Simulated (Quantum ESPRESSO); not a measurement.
# Monolayer T-PtSe2: surface electronic structure, part 4 of 12

Wanted: the bands by layer, the work function or ionisation potential, and valence spectra of monolayer T-PtSe2.

From the literature, measured:
- Band energy, conduction band minimum above the Fermi level, 1 ML: 0.24 eV (scanning tunnelling spectroscopy; MBE-grown monolayer islands on bilayer graphene; relative to Fermi level, set by substrate work function and charge transfer from graphene; average over islands). “Atomic-layer controlled THz Spintronic emission from Epitaxially grown Two dimensional PtSe2/ferromagnet heterostructures”, 2023, arxiv:2305.06895.
- Core-level shift, Se 3d shift between 1H and 1T PtSe2 (magnitude; sign not stated in text): 0.4 eV (in-situ synchrotron XPS; 1T monolayer on Pt(111) annealed at 400 C to the 1H/1T pattern; Mixed 1H/1T film with Se loss on Pt(111); new peaks assigned to 1H by analogy with MoTe2; sign of shift not stated.). “Intrinsically patterned two-dimensional materials for selective adsorption of molecules and nanoclusters”, 2020, arxiv:2004.02433.
- Band energy, valence band maximum of the first layer, energy below the Fermi level: 1.47 eV (scanning tunnelling spectroscopy; MBE-grown first layer on HOPG; 77 K; Relative to the Fermi level, which depends on substrate and doping; not an intrinsic band energy). “Precise Layer-Dependent Electronic Structure of MBE-Grown PtSe2”, 2021, arxiv:2105.03334.

Quantum ESPRESSO 7.5; DFT, PBE, plane waves, ultrasoft GBRV pseudopotentials, scalar-relativistic (the session's first sound run).

So far. Step 2 (The crystal that the slab is cut from: self-consistent …): The run ends at a pressure of 6.88 GPa, with forces up to 0.56 eV/Å. Step 4 (Projected DOS and spectra): The DOS rests on a finite mesh, so a small value at the Fermi level is uncertain. At the Fermi level the DOS is 0.73 states/eV a cell, and on the broadened curves Se 4p holds 57 % of the total there.

**5. Relaxation**

System of this step: PtSe2. The cell holds 3 atoms: 2 Se and 1 Pt. Cell: a = 3.724 Å, b = 3.724 Å, c = 17.531 Å, α = 90.0°, β = 90.0°, γ = 120.0°. It derives from PtSe2. How the cell was made: sheets cut from a layered crystal; 1 sheet. Regions: L1, 1 atom (1 Se); L2, 1 atom (1 Pt); L3, 1 atom (1 Se). Vacuum lies along c.

Levels and vacuum steps follow bond lengths, so the atoms are relaxed first. A dispersion term is on.

File relax.in:

```
&control
  calculation = 'relax'
  prefix = 'pes'
  outdir = './tmp'
  pseudo_dir = './pp'
  tprnfor = .true.
  nstep = 45
  forc_conv_thr = 0.00117
/
&system
  ibrav = 0
  nat = 3
  ntyp = 2
  ecutwfc = 40.0
  ecutrho = 200.0
  occupations = 'smearing'
  nbnd = 22
  smearing = 'fd'
  degauss = 0.00147
  vdw_corr = 'dft-d3'
  dftd3_version = 4
/
&electrons
  conv_thr = 3e-09
  mixing_beta = 0.3
  electron_maxstep = 120
  mixing_mode = 'local-TF'
/
&ions
/
ATOMIC_SPECIES
Se 78.9710 se_pbe_v1.uspp.F.UPF
Pt 195.0840 pt_pbe_v1.4.uspp.F.UPF
CELL_PARAMETERS angstrom
 3.724000000 0.000000000 0.000000000
 -1.862000000 3.225078604 0.000000000
 0.000000000 0.000000000 17.531000000
ATOMIC_POSITIONS crystal
Se 0.333333333 0.666666667 0.572186413
Pt 0.000000000 0.000000000 0.500000000
Se 0.666666667 0.333333333 0.427813587
K_POINTS automatic
6 6 1 0 0 0
```

Run with:

```bash
$ OMP_NUM_THREADS=1 mpirun -n 8 pw.x -nk 4 -in relax.in > relax.out
```

Log:

```text
[banner, memory and clock lines left out]
Program PWSCF v.7.5 starts

          URL

     Message from routine setup:
     using ibrav=0 with symmetry is DISCOURAGED, use correct ibrav instead

     bravais-lattice index     =            0
     lattice parameter (alat)  =       7.0373  a.u.
     unit-cell volume          =    1420.8665 (a.u.)^3
     number of atoms/cell      =            3
     number of atomic types    =            2
     number of electrons       =        28.00
     number of Kohn-Sham states=           22
     kinetic-energy cutoff     =      40.0000  Ry
     charge density cutoff     =     200.0000  Ry
     scf convergence threshold =      3.0E-09
     mixing beta               =       0.3000
     number of iterations used =            8  local-TF  mixing
     energy convergence thresh.=      1.0E-04
     force convergence thresh. =      1.2E-03
     Exchange-correlation=  SLA  PW   PBX  PBC
                           (   1   4   3   4   0   0   0)
     nstep                     =           45

     celldm(1)=   7.037340  celldm(2)=   0.000000  celldm(3)=   0.000000
     celldm(4)=   0.000000  celldm(5)=   0.000000  celldm(6)=   0.000000

     crystal axes: (cart. coord. in units of alat)
               a(1) = (   1.000000   0.000000   0.000000 )
               a(2) = (  -0.500000   0.866025   0.000000 )
               a(3) = (   0.000000   0.000000   4.707573 )

     reciprocal axes: (cart. coord. in units 2 pi/alat)
               b(1) = (  1.000000  0.577350 -0.000000 )
               b(2) = (  0.000000  1.154701  0.000000 )
               b(3) = (  0.000000 -0.000000  0.212424 )

     PseudoPot. # 1 for Se read from file:
     ./pp/se_pbe_v1.uspp.F.UPF
     Pseudo is Ultrasoft + core correction, Zval =  6.0
     Generated by new atomic code, or converted to UPF format
     Using radial grid of  877 points,  6 beta functions with:
                l(1) =   0
                l(2) =   0
                l(3) =   1
                l(4) =   1
                l(5) =   2
                l(6) =   2
     Q(r) pseudized with  8 coefficients,  rinner =    1.300   1.300   1.300
                                                       1.300   1.300

     PseudoPot. # 2 for Pt read from file:
     ./pp/pt_pbe_v1.4.uspp.F.UPF
     Pseudo is Ultrasoft + core correction, Zval = 16.0
     Generated by new atomic code, or converted to UPF format
     Using radial grid of  985 points,  6 beta functions with:
                l(1) =   0
                l(2) =   0
                l(3) =   1
                l(4) =   1
                l(5) =   2
                l(6) =   2
     Q(r) pseudized with  8 coefficients,  rinner =    1.300   1.300   1.300
                                                       1.300   1.300

     atomic species   valence    mass     pseudopotential
     Se                6.00    78.97100     Se( 1.00)
     Pt               16.00   195.08400     Pt( 1.00)

     12 Sym. Ops., with inversion, found

   Cartesian axes

     site n.     atom                  positions (alat units)
         1        Se     tau(   1) = (  -0.0000000   0.5773503   2.6936090  )
         2        Pt     tau(   2) = (   0.0000000   0.0000000   2.3537863  )
         3        Se     tau(   3) = (   0.5000000   0.2886751   2.0139635  )

     DFT-D3 Dispersion Correction (3-body terms):
       Reference C6 values for interpolation:

         atom   Coordination number   C6
         Se         0.000           427.35
         Se         0.990           427.57
         Se         1.981           421.05
         Pt         0.000           782.29
         Pt         1.919           692.72
         Pt         6.667           673.75

       Values used:

         atom   Coordination number  R0_AB[au]  C6      C8
         Se         3.475            3.332    421.05  29958.36
         Pt         5.987            3.168    673.75  70061.90
         Se         3.475            3.332    421.05  29958.36

         Molecular C6 ( Ry / a.u.^6 ) =      4482.81

     number of k points=     7  Fermi-Dirac smearing, width (Ry)=  0.0015
                       cart. coord. in units 2pi/alat
        k(    1) = (   0.0000000   0.0000000   0.0000000), wk =   0.0555556
        k(    2) = (   0.0000000   0.1924501   0.0000000), wk =   0.3333333
        k(    3) = (   0.0000000   0.3849002   0.0000000), wk =   0.3333333
        k(    4) = (   0.0000000  -0.5773503   0.0000000), wk =   0.1666667
        k(    5) = (   0.1666667   0.2886751   0.0000000), wk =   0.3333333
        k(    6) = (   0.1666667   0.4811252   0.0000000), wk =   0.6666667
        k(    7) = (   0.3333333   0.5773503   0.0000000), wk =   0.1111111

     Dense  grid:    67793 G-vectors     FFT dimensions: (  32,  32, 150)

     Smooth grid:    48499 G-vectors     FFT dimensions: (  30,  30, 135)

     Initial potential from superposition of free atoms

     starting charge      27.4998, renormalised to      28.0000

     negative rho (up, down):  1.856E-01 0.000E+00
     Starting wfcs are   20 randomized atomic wfcs +    2 random wfcs

     per-process dynamical memory:    56.5 Mb

     Self-consistent Calculation

     iteration #  1     ecut=    40.00 Ry     beta= 0.30
     Davidson diagonalization with overlap
     ethr =  1.00E-02,  avg # of iterations =  7.9

     negative rho (up, down):  1.757E-01 0.000E+00

     total energy              =    -298.14047386 Ry
     estimated scf accuracy    <       2.09366544 Ry

     iteration #  2     ecut=    40.00 Ry     beta= 0.30
     Davidson diagonalization with overlap
     ethr =  7.48E-03,  avg # of iterations =  1.0

     negative rho (up, down):  1.687E-01 0.000E+00

     total energy              =    -297.92083185 Ry
     estimated scf accuracy    <       0.76331150 Ry

     iteration #  3     ecut=    40.00 Ry     beta= 0.30
     Davidson diagonalization with overlap
     ethr =  2.73E-03,  avg # of iterations =  2.0

     negative rho (up, down):  1.769E-01 0.000E+00

     total energy              =    -298.04737948 Ry
     estimated scf accuracy    <       0.00981723 Ry

     iteration #  4     ecut=    40.00 Ry     beta= 0.30
     Davidson diagonalization with overlap
     ethr =  3.51E-05,  avg # of iterations =  7.1

     negative rho (up, down):  1.849E-01 0.000E+00

     total energy              =    -298.04848775 Ry
     estimated scf accuracy    <       0.00535886 Ry

     iteration #  5     ecut=    40.00 Ry     beta= 0.30
     Davidson diagonalization with overlap
     ethr =  1.91E-05,  avg # of iterations =  1.9

     negative rho (up, down):  1.832E-01 0.000E+00

[...]
k = 0.3333 0.5774 0.0000 (  6111 PWs)   bands (ev):

[...]
4.9832   7.0292   7.0292   7.6500   7.8165   8.3180

     the Fermi energy is    -0.2869 ev

!    total energy              =    -298.05059772 Ry
[...]
smearing contrib. (-TS)   =       0.00000000 Ry
     internal energy E=F+TS    =    -298.05059772 Ry

     The total energy is F=E-TS. E is the sum of the following terms:
     one-electron contribution =    -877.98622380 Ry
     hartree contribution      =     442.87667686 Ry
     xc contribution           =    -116.24802599 Ry
     ewald contribution        =     253.37186548 Ry
     DFT-D3 Dispersion         =      -0.06489027 Ry

     convergence has been achieved in  10 iterations

[...]
Forces acting on atoms (cartesian axes, Ry/au):

     atom    1 type  1   force =    -0.00000000   -0.00000000    0.00152911
     atom    2 type  2   force =     0.00000000    0.00000000    0.00000000
     atom    3 type  1   force =     0.00000000   -0.00000000   -0.00152911

     Total force =     0.002162     Total SCF correction =     0.000010
     Energy error            =      4.2E-04 Ry
     Gradient error          =      1.5E-03 Ry/Bohr

     number of scf cycles    =   4
     number of bfgs steps    =   3

     energy             old  =    -298.0501728114 Ry
     energy             new  =    -298.0505977245 Ry

     CASE: energy            _new < energy            _old

     new trust radius        =       0.0062871093 bohr
     new conv_thr            =            3.9E-11 Ry

ATOMIC_POSITIONS (crystal)
Se               0.3333333330        0.6666666670        0.5748497845
Pt               0.0000000000        0.0000000000        0.5000000000
Se               0.6666666670        0.3333333330        0.4251502155

     XML data file
     NEW-OLD atomic charge density approx. for the potential

[...]
per-process dynamical memory:    70.4 Mb

     Self-consistent Calculation

[...]
Threshold (ethr) on eigenvalues was too large:
     Diagonalizing with lowered threshold

[...]
total energy              =    -298.05060740 Ry
[...]
iteration #  3     ecut=    40.00 Ry     beta= 0.30
     Davidson diagonalization with overlap
     ethr =  2.75E-09,  avg # of iterations =  2.0

[...]
total energy              =    -298.05060747 Ry
     estimated scf accuracy    <       0.00000005 Ry

     iteration #  4     ecut=    40.00 Ry     beta= 0.30
     Davidson diagonalization with overlap
     ethr =  1.93E-10,  avg # of iterations =  4.1

     negative rho (up, down):  1.755E-01 0.000E+00

     total energy              =    -298.05060750 Ry
     estimated scf accuracy    <       0.00000001 Ry

     iteration #  5     ecut=    40.00 Ry     beta= 0.30
     Davidson diagonalization with overlap
     ethr =  4.91E-11,  avg # of iterations =  1.6

     negative rho (up, down):  1.755E-01 0.000E+00

     total energy              =    -298.05060749 Ry
     estimated scf accuracy    <       0.00000001 Ry

     iteration #  6     ecut=    40.00 Ry     beta= 0.30
     Davidson diagonalization with overlap
     ethr =  3.90E-11,  avg # of iterations =  2.0

     negative rho (up, down):  1.755E-01 0.000E+00

     total energy              =    -298.05060749 Ry
     estimated scf accuracy    <          2.0E-09 Ry

     iteration #  7     ecut=    40.00 Ry     beta= 0.30
     Davidson diagonalization with overlap
     ethr =  7.30E-12,  avg # of iterations =  1.6

     negative rho (up, down):  1.755E-01 0.000E+00

     total energy              =    -298.05060748 Ry
     estimated scf accuracy    <          1.4E-09 Ry

     iteration #  8     ecut=    40.00 Ry     beta= 0.30
     Davidson diagonalization with overlap
     ethr =  4.99E-12,  avg # of iterations =  2.0

     negative rho (up, down):  1.755E-01 0.000E+00

     total energy              =    -298.05060748 Ry
     estimated scf accuracy    <          1.3E-10 Ry

     iteration #  9     ecut=    40.00 Ry     beta= 0.30
     Davidson diagonalization with overlap
     ethr =  4.80E-13,  avg # of iterations =  1.6

     negative rho (up, down):  1.755E-01 0.000E+00

     total energy              =    -298.05060748 Ry
     estimated scf accuracy    <          7.3E-11 Ry

     iteration # 10     ecut=    40.00 Ry     beta= 0.30
     Davidson diagonalization with overlap
     ethr =  2.60E-13,  avg # of iterations =  2.0

     negative rho (up, down):  1.755E-01 0.000E+00

     End of self-consistent calculation

          k = 0.0000 0.0000 0.0000 (  6049 PWs)   bands (ev):

[...]
3.3469   4.0978   4.3399   4.4802   5.8132   6.3426

          k = 0.0000 0.1925 0.0000 (  6034 PWs)   bands (ev):

[...]
4.0744   4.5102   4.9594   5.2092   6.1029   6.5645

          k = 0.0000 0.3849 0.0000 (  6066 PWs)   bands (ev):

[...]
3.8608   5.2892   5.5577   5.9470   6.5664   7.3300

          k = 0.0000-0.5774 0.0000 (  6060 PWs)   bands (ev):

   -53.8875 -53.8788 -53.8131 -13.6905 -13.4953  -7.2163  -5.7715  -5.0638
    -4.8919  -3.4345  -3.4280  -3.0805  -2.9451  -2.5392   1.2765   1.5886
     3.5753   5.0622   6.5018   7.0252   7.4491   7.4982

          k = 0.1667 0.2887 0.0000 (  6063 PWs)   bands (ev):

   -53.8826 -53.8782 -53.8138 -14.3566 -13.4083  -6.1234  -5.9975  -5.6216
    -4.8333  -4.6979  -3.3762  -2.0023  -1.8296  -1.1828   0.6337   0.7127
     4.9487   5.0947   5.2281   5.9789   6.6935   7.2721

          k = 0.1667 0.4811 0.0000 (  6085 PWs)   bands (ev):

   -53.8860 -53.8803 -53.8131 -13.7288 -13.4665  -6.7648  -5.9271  -5.3094
    -4.6960  -4.5843  -3.3480  -3.1892  -2.5198  -1.7613   0.6669   1.1550
     4.4377   5.9870   6.4343   6.9877   7.4231   7.8779

          k = 0.3333 0.5774 0.0000 (  6111 PWs)   bands (ev):

   -53.8841 -53.8841 -53.8129 -13.4879 -13.4879  -6.3866  -5.9964  -5.9964
    -4.5672  -4.5672  -3.6504  -3.3743  -2.1001  -2.1001   0.6681   0.6681
     4.9672   7.0215   7.0215   7.6498   7.8217   8.3174

     the Fermi energy is    -0.2865 ev

!    total energy              =    -298.05060748 Ry
     estimated scf accuracy    <          3.0E-12 Ry
     smearing contrib. (-TS)   =       0.00000000 Ry
     internal energy E=F+TS    =    -298.05060748 Ry

     The total energy is F=E-TS. E is the sum of the following terms:
     one-electron contribution =    -877.35134048 Ry
     hartree contribution      =     442.56395349 Ry
     xc contribution           =    -116.24372003 Ry
     ewald contribution        =     253.04534883 Ry
     DFT-D3 Dispersion         =      -0.06484928 Ry

     convergence has been achieved in  10 iterations

     negative rho (up, down):  1.755E-01 0.000E+00

     Forces acting on atoms (cartesian axes, Ry/au):

     atom    1 type  1   force =     0.00000000    0.00000000    0.00002677
     atom    2 type  2   force =     0.00000000    0.00000000    0.00000000
     atom    3 type  1   force =     0.00000000    0.00000000   -0.00002677

     Total force =     0.000038     Total SCF correction =     0.000001
     Energy error            =      9.8E-06 Ry
     Gradient error          =      2.7E-05 Ry/Bohr

     bfgs converged in   5 scf cycles and   4 bfgs steps
     (criteria: energy <  1.0E-04 Ry, force <  1.2E-03 Ry/Bohr)

     End of BFGS Geometry Optimization

     Final energy             =    -298.0506074764 Ry

     File ./tmp/pes.bfgs deleted, as requested
Begin final coordinates

ATOMIC_POSITIONS (crystal)
Se               0.3333333330        0.6666666670        0.5748497845
Pt               0.0000000000        0.0000000000        0.5000000000
Se               0.6666666670        0.3333333330        0.4251502155
End final coordinates

     XML data file, charge density, pseudopotentials, collected wavefunctions

                                        0.00s GPU  (     420 calls)
```

Wall time 23 s (8 MPI ranks of Arm Neoverse V2, shared host); 3.1 min of CPU time.

The steps of the relaxation:

```
step  energy less that of the first step (eV)  largest force (eV/Å)
   1                                   0.0000                0.5619
   2                                  -0.0113                0.4189
   3                                  -0.0200                0.2648
   4                                  -0.0258                0.0393
   5                                  -0.0259                0.0007
```

The atoms that moved most (Å):

```
atom     dx     dy      dz  length
 Se1  0.000  0.000   0.047   0.047
 Se3  0.000  0.000  -0.047   0.047
```

The relaxed structure:

```xyz
3
Lattice="3.7240 0.0000 0.0000 -1.8620 3.2251 0.0000 0.0000 0.0000 17.5310" Properties=species:S:1:pos:R:3
Se    0.0000    2.1501   10.0777
Pt    0.0000    0.0000    8.7655
Se    1.8620    1.0750    7.4533
```

This step gave:

```yaml
free_energy: -4055.1851 eV
fermi_energy: -0.2865 eV
gap_on_the_k_mesh: 1.658 eV
```

The relaxation ends 8.6 meV an atom lower, with a largest force of 6.9e-4 eV/Å.

(Continued in part 5 of 12.)

[Logs are printed without paths, hosts, clocks, repeated set-up lines and the standing remarks that a program may print on its own settings, such as how far it seeks lower states.]

[Hosts, paths, dates, database ids (printed as entryN), source tags and the programs' standing remarks are cut or masked in the printed files.]

[Maps of the electrostatic potential energy from the unnamed code leave out the sawtooth potential of an applied field or a dipole correction, so their vacuum need not be flat; work functions include it.]
